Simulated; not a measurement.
# Ti3Sn: unfolded bands, part 2 of 2

Wanted: the spectral function A(k,E) of Ti3Sn along the parent's path. Spin–orbit coupling is left out of the bands unless a step names it.

DFT, r2SCAN, plane-wave PAW, default files, scalar-relativistic (the session's first sound run).

So far. Step 2 (Unfolding onto the small cell): At the Fermi level the DOS is 8.49 states/eV a cell, and on the broadened curves Ti 3d holds 91 % of the total there.

**3. With PBEsol**

This step: DFT, PBEsol, plane-wave PAW, default files, scalar-relativistic.

The run is repeated with PBEsol on the same cell, to see how much the levels hang on the functional.

Contents of input.yaml:

```yaml
crystal:
  lattice:
    - [5.912182085, 0.0, 0.0]
    - [-2.9560910425, 5.1200998774, 0.0]
    - [0.0, 0.0, 4.756222]
  atoms:
    - { symbol: Sn, position: [0.3333333333, 0.6666666667, 0.25] }
    - { symbol: Sn, position: [0.6666666667, 0.3333333333, 0.75] }
    - { symbol: Ti, position: [0.835748995, 0.164251005, 0.25] }
    - { symbol: Ti, position: [0.32850201, 0.164251005, 0.25] }
    - { symbol: Ti, position: [0.835748995, 0.67149799, 0.25] }
    - { symbol: Ti, position: [0.164251005, 0.835748995, 0.75] }
    - { symbol: Ti, position: [0.67149799, 0.835748995, 0.75] }
    - { symbol: Ti, position: [0.164251005, 0.32850201, 0.75] }
kpoints:
  mp_grid: { grid: [6, 6, 8] }
scf:
  occupations: { method: fermi_dirac, width: 0.05 }
  n_extra_bands: 11
hamiltonian:
  xc: pbesol
  pseudopotentials: { kind: paw }
output:
  forces: true
  stress: true
  eigenstates:
    kpoints:
      - [0.0, 0.0, 0.0]
      - [0.08333333, 0.0, 0.0]
      - [0.16666667, 0.0, 0.0]
      - [0.25, 0.0, 0.0]
      - [0.33333333, 0.0, 0.0]
      - [0.41666667, 0.0, 0.0]
      # [... 46 more points ...]
      - [-0.27777833, -0.444445, 0.5]
      - [-0.333334, -0.333334, 0.5]
    e_range: [-9.0, 4.0]
    unfold: { supercell_matrix: [[2, 0, 0], [0, 2, 0], [0, 0, 1]] }
```

On the command line:

```console
$ dft run input.yaml --threads 4 --pin off --max-ram 10240MiB --backend cpu --events-out ev --progress --plain --runs-dir out
```

Run time: 9 s. Hardware: 4 threads of Arm Neoverse V2, shared host; peak memory 0.69 GiB; 35 s of CPU time.

Numbers from this step:

| Item | Value |
| --- | --- |
| free energy | -26745.6866 eV |
| energy at zero smearing | -26745.6494 eV |
| smearing term TS | 0.07433 eV |
| Fermi energy | 13.92 eV |
| pressure | -4.258 GPa |

A(k,E), total over k along the path and E. Zero: Fermi level.

Values in eV⁻¹, 12 rows by 16 columns, each cell a mean:
```
1.45 1.54 1.09 0.63 0.76 0.86 0.83 1.14 1.45 1.63 1.92 1.43 1.48 1.30 1.10 1.15
0.77 1.19 1.26 1.30 1.34 1.31 1.53 1.40 0.87 0.71 0.59 0.70 0.91 0.58 0.47 0.95
0.71 0.94 0.97 0.75 0.72 0.80 1.17 1.17 0.75 0.80 1.46 1.75 1.70 1.57 1.34 1.11
1.14 1.03 1.12 1.31 1.07 0.95 0.66 0.80 1.16 0.90 0.56 0.47 0.36 1.05 1.59 1.15
0.58 0.39 0.66 0.83 1.02 0.96 1.03 0.54 0.52 0.57 0.28 0.25 0.50 0.81 1.15 1.64
0.51 0.61 0.54 1.02 0.78 0.74 0.41 0.54 0.48 0.55 0.21 0.16 0.24 0.41 0.49 0.39
0.13 0.15 0.37 0.30 0.43 0.45 0.31 0.21 0.18 0.14 0.51 0.45 0.19 0.54 0.34 0.21
0.04 0.20 0.23 0.06 0.13 0.14 0.34 0.16 0.05 0.03 0.07 0.21 0.70 0.27 0.08 0.08
0.02 0.04 0.04 0.03 0.04 0.07 0.10 0.10 0.02 0.02 0.03 0.04 0.08 0.04 0.03 0.03
0.03 0.03 0.04 0.04 0.03 0.02 0.03 0.03 0.03 0.04 0.04 0.05 0.05 0.03 0.02 0.02
0.20 0.13 0.29 0.22 0.11 0.04 0.08 0.10 0.18 0.25 0.22 0.23 0.35 0.07 0.04 0.13
0.03 0.34 0.15 0.03 0.07 0.14 0.26 0.47 0.05 0.04 0.71 0.91 0.37 0.24 0.20 0.12
```
Columns: k along the path (Å⁻¹) from 0 to 5.95 (not evenly spaced); rows upwards: E (eV) from -8.7 to 1.77.

Peaks of A(k,E) at the labelled points: for each region the eleven nearest the zero at most, each over 6 % of that point's highest, and the highest may be left out; weight and spread sum the levels within three half widths or 0.3 eV, so near peaks share levels. Peaks of the spectral function, the first 40 of 41 rows:

| point | weight on | E (eV) | A (1/eV) | weight near the peak | rms spread of levels (eV) |
| --- | --- | --- | --- | --- | --- |
| Γ | total | -7.42 | 0.409 | 0.252 | 0 |
| Γ | total | -3.06 | 0.732 | 0.502 | 0.159 |
| Γ | total | -1.92 | 1.146 | 0.715 | 0.185 |
| Γ | total | -0.96 | 1.792 | 1.508 | 0.24 |
| Γ | total | 0.44 | 1.103 | 0.597 | 0.004 |
| M | total | -7.42 | 0.407 | 0.249 | 0 |
| M | total | -3.1 | 1.607 | 1.499 | 0.214 |
| M | total | -2.68 | 1.522 | 1.797 | 0.267 |
| M | total | -1.92 | 0.571 | 0.428 | 0.239 |
| M | total | -1.26 | 1.876 | 1.595 | 0.158 |
| M | total | -1.02 | 1.695 | 1.831 | 0.258 |
| M | total | 0.44 | 2.363 | 1.468 | 0.036 |
| M | total | 1.8 | 1.07 | 0.814 | 0.11 |
| K | total | -8.26 | 0.246 | 0.149 | 0 |
| K | total | -5.26 | 0.213 | 0.112 | 0 |
| K | total | -3.32 | 1.718 | 1.026 | 0 |
| K | total | -2.52 | 0.932 | 0.443 | 0.013 |
| K | total | -1.78 | 1.396 | 1.219 | 0.214 |
| K | total | -1.38 | 1.211 | 1.595 | 0.398 |
| K | total | -0.78 | 1.233 | 1.315 | 0.384 |
| K | total | -0.22 | 0.644 | 1.006 | 0.405 |
| K | total | 0.54 | 2.067 | 1.623 | 0.237 |
| K | total | 1.64 | 1.085 | 0.7 | 0.109 |
| A | total | -8.3 | 2.035 | 1.275 | 0 |
| A | total | -3.9 | 1.013 | 0.62 | 0 |
| A | total | -2.34 | 0.331 | 0.159 | 0 |
| A | total | -1.2 | 0.851 | 0.443 | 0.062 |
| A | total | -0.38 | 2.39 | 1.945 | 0.131 |
| A | total | 1.46 | 3.367 | 2.087 | 0.001 |
| L | total | -8.3 | 0.393 | 0.242 | 0 |
| L | total | -3.9 | 0.79 | 0.46 | 0 |
| L | total | -2.34 | 2.155 | 1.28 | 0 |
| L | total | -1.18 | 2.686 | 1.852 | 0.088 |
| L | total | -0.16 | 2.028 | 1.352 | 0.109 |
| L | total | 1.52 | 1.966 | 1.304 | 0.058 |
| H | total | -7.78 | 0.372 | 0.228 | 0 |
| H | total | -3.62 | 0.549 | 0.301 | 0 |
| H | total | -1.9 | 3.759 | 2.307 | 0.006 |
| H | total | -0.76 | 2.373 | 1.477 | 0.106 |
| H | total | 0.56 | 1.507 | 1.031 | 0.113 |

Levels are drawn here with a half width of 0.2 eV, so heights of A(k,E) don't compare between steps with other widths.

**4. Other settings**

This step: DFT, r2SCAN, plane-wave PAW, default files, scalar-relativistic; changed: scf.algorithm = "direct_min", basis.ecutrho_ratio = 9, scf.eigensolver.kind = "davidson".

Some settings are changed to see whether the read-outs move.

input.yaml, the sections that differ from step 3:

```yaml
scf:
  occupations: { method: fermi_dirac, width: 0.05 }
  n_extra_bands: 11
  algorithm: direct_min
  eigensolver: { kind: davidson }
hamiltonian:
  xc: r2scan
  pseudopotentials: { kind: paw }
output:
  forces: true
  stress: true
  eigenstates:
    kpoints:
      - [0.0, 0.0, 0.0]
      - [0.25, 0.0, 0.0]
      - [0.5, 0.0, 0.0]
      - [-0.25, 0.0, 0.0]
      - [-0.166667, 0.333333, 0.0]
      - [-0.333334, -0.333334, 0.0]
      # [... 8 more points ...]
      - [-0.166667, 0.333333, 0.5]
      - [-0.333334, -0.333334, 0.5]
    e_range: [-9.0, 4.0]
    unfold: { supercell_matrix: [[2, 0, 0], [0, 2, 0], [0, 0, 1]] }
basis:
  ecutrho_ratio: 9
# crystal, kpoints: as in step 3
```

Elapsed: 49 s, on 4 threads; peak memory 2.3 GiB.

Numbers from this step:

- free energy: -27106.1640 eV
- energy at zero smearing: -27106.1293 eV
- smearing term TS: 0.06929 eV
- Fermi energy: 14.09 eV
- pressure: -1.116 GPa

A(k,E), total over k along the path and E. Zero: Fermi level.

Ten even steps from '0' (0.0 eV⁻¹) to '9' (3.9 eV⁻¹), each cell a mean:
```
0221011102039585445
0130011332000000000
2355665563210020003
0101000021023423450
0021001230016673311
3232333334340215145
3524522104312000700
1002023100100001057
1001020400110000433
0020321131000113220
2211411001210000020
0000003010020000001
0001010000003000200
0001000200000203000
0000000000000030000
0000000010000000000
0000000000000000000
0000000000000000000
0000000000000000000
0000000000000000000
0001000000010020000
0010000010003411010
```
Columns: k along the path (Å⁻¹) from 0 to 5.95 (not evenly spaced); rows upwards: E (eV) from -8.7 to 1.65.

Peaks of A(k,E) at the labelled points: for each region the eleven nearest the zero at most, each over 6 % of that point's highest, and the highest may be left out; weight and spread sum the levels within three half widths or 0.3 eV, so near peaks share levels. Peaks of the spectral function, the first 40 of 47 rows:

| point | weight on | E (eV) | A (1/eV) | weight near the peak | rms spread of levels (eV) |
| --- | --- | --- | --- | --- | --- |
| Γ | total | -3.26 | 2.388 | 0.436 | 0.072 |
| Γ | total | -2.94 | 0.754 | 0.106 | 0 |
| Γ | total | -2.64 | 0.71 | 0.208 | 0.151 |
| Γ | total | -2.08 | 3.916 | 0.609 | 0 |
| Γ | total | -1.4 | 1.823 | 0.849 | 0.115 |
| Γ | total | -1.16 | 3.983 | 1.188 | 0.139 |
| Γ | total | -1.02 | 2.643 | 0.934 | 0.072 |
| Γ | total | -0.66 | 1.912 | 0.284 | 0 |
| Γ | total | 0.46 | 3.879 | 0.618 | 0.01 |
| M | total | -2.94 | 4.044 | 0.631 | 0 |
| M | total | -2.64 | 2 | 0.931 | 0.141 |
| M | total | -2.08 | 0.911 | 0.13 | 0 |
| M | total | -1.4 | 4.066 | 1.05 | 0.09 |
| M | total | -1.28 | 2.849 | 1.604 | 0.169 |
| M | total | -1.16 | 1.74 | 1.604 | 0.169 |
| M | total | -1.02 | 3.755 | 1.022 | 0.121 |
| M | total | -0.66 | 1.647 | 0.239 | 0 |
| M | total | 0.48 | 6.878 | 1.461 | 0.031 |
| K | total | -1.98 | 4.62 | 0.717 | 0 |
| K | total | -1.46 | 3.103 | 0.477 | 0 |
| K | total | -0.92 | 2.761 | 0.693 | 0.073 |
| K | total | -0.78 | 2.192 | 0.693 | 0.073 |
| K | total | -0.28 | 1.042 | 0.15 | 0 |
| K | total | 0.02 | 0.597 | 0.224 | 0.139 |
| K | total | 0.38 | 1.62 | 1.3 | 0.077 |
| K | total | 0.6 | 6.901 | 1.3 | 0.077 |
| K | total | 1.1 | 1.68 | 0.251 | 0 |
| A | total | -4.16 | 3.745 | 0.591 | 0 |
| A | total | -2.54 | 0.973 | 0.15 | 0 |
| A | total | -1.38 | 2.626 | 0.459 | 0.056 |
| A | total | -0.46 | 7.396 | 1.962 | 0.15 |
| A | total | -0.16 | 5.346 | 0.808 | 0 |
| A | total | 1.64 | 13.27 | 2.086 | 0 |
| L | total | -4.16 | 2.988 | 0.47 | 0 |
| L | total | -2.54 | 8.19 | 1.283 | 0 |
| L | total | -1.38 | 8.006 | 1.847 | 0.08 |
| L | total | -1.22 | 4.737 | 1.847 | 0.08 |
| L | total | -0.46 | 2.004 | 1.346 | 0.124 |
| L | total | -0.16 | 6.847 | 1.064 | 0 |
| H | total | -8.2 | 1.38 | 0.221 | 0 |

Levels are drawn here with a half width of 0.05 eV, so heights of A(k,E) don't compare between steps with other widths.

The free energy moves by 0.0 meV an atom against the base run.

**5. What came out**

| Item | Value |
| --- | --- |
| least gap of the main run, on its meshes and path | under 0.05 eV or none |
| weight of the stored levels near the edges (6 eV each way at most) held by levels of under half a state | 56 %, in 12.8 levels a point |
| strongest listed peak within 13 eV of the zero, at 1486.7 eV | 8.2 eV binding, mostly Sn 5s |
| strongest listed peak within 13 eV of the zero, at 21.2 eV | 0.7 eV binding, mostly Ti 3d |
| Ti 3d centre of the filled part | -1.64 eV (2.9 states an atom) |

What this shows: In Ti3Sn, 18 % of the unfolded weight of the stored levels near the edges (6 eV each way at most) lies in levels of weight 0.8 or more, which follow one band of the small cell, and 56 % in levels under 0.5; close or degenerate levels can share a band's weight without a visible splitting, and the cell has no clear gap on its mesh. At 21.2 eV the valence spectrum has its highest listed peaks within 10.8 eV at 0.7 eV (Ti 3d), 2.1 eV (Ti 3d) and 3.0 eV (Ti 3d). At 1486.7 eV the valence spectrum has its highest listed peaks within 13 eV at 0.8 eV (Ti 3d), 2.3 eV (Sn 5p), 3.0 eV (Sn 5p), 4.2 eV (Sn 5p) and 8.2 eV (Sn 5s), and the deeper Sn 4d line at 21.8 eV is higher still (without the spin–orbit splitting that a measurement shows). The shell named is the one with most of the intensity, cross sections included, not always the one with most states there. In the main run, from 1486.7 eV towards hard X-rays the Sn 5s share grows by 17 points, as its cross section falls more slowly with photon energy than those of the shells it gains on. The structure comes from a computed Materials Project entry, not from a measurement. Semilocal functionals put filled localised shells such as Sn 4d too near the top of the filled states. Spin–orbit coupling is left out, which matters for the heavy atoms here. The small cell is a construct: the lattice that results if the sites told apart by the superstructure are taken as alike. No such crystal need exist. Point labels of the unfolded spectra are those of the small cell's ideal zone; band tables of other cells use their own zones, and a strained cell shifts the points a little. In an ordered cell, fractional weights come from the new period, which folds the small cell's bands onto each other and mixes them.

[Logs are printed without paths, hosts, clocks, repeated set-up lines and the standing remarks that a program may print on its own settings, such as how far it seeks lower states.]

[Hosts, paths, dates, database ids (printed as entryN), source tags and the programs' standing remarks are cut or masked in the printed files.]

[Maps of the electrostatic potential energy from the program leave out the sawtooth potential of an applied field or a dipole correction, so their vacuum need not be flat; work functions include it.]
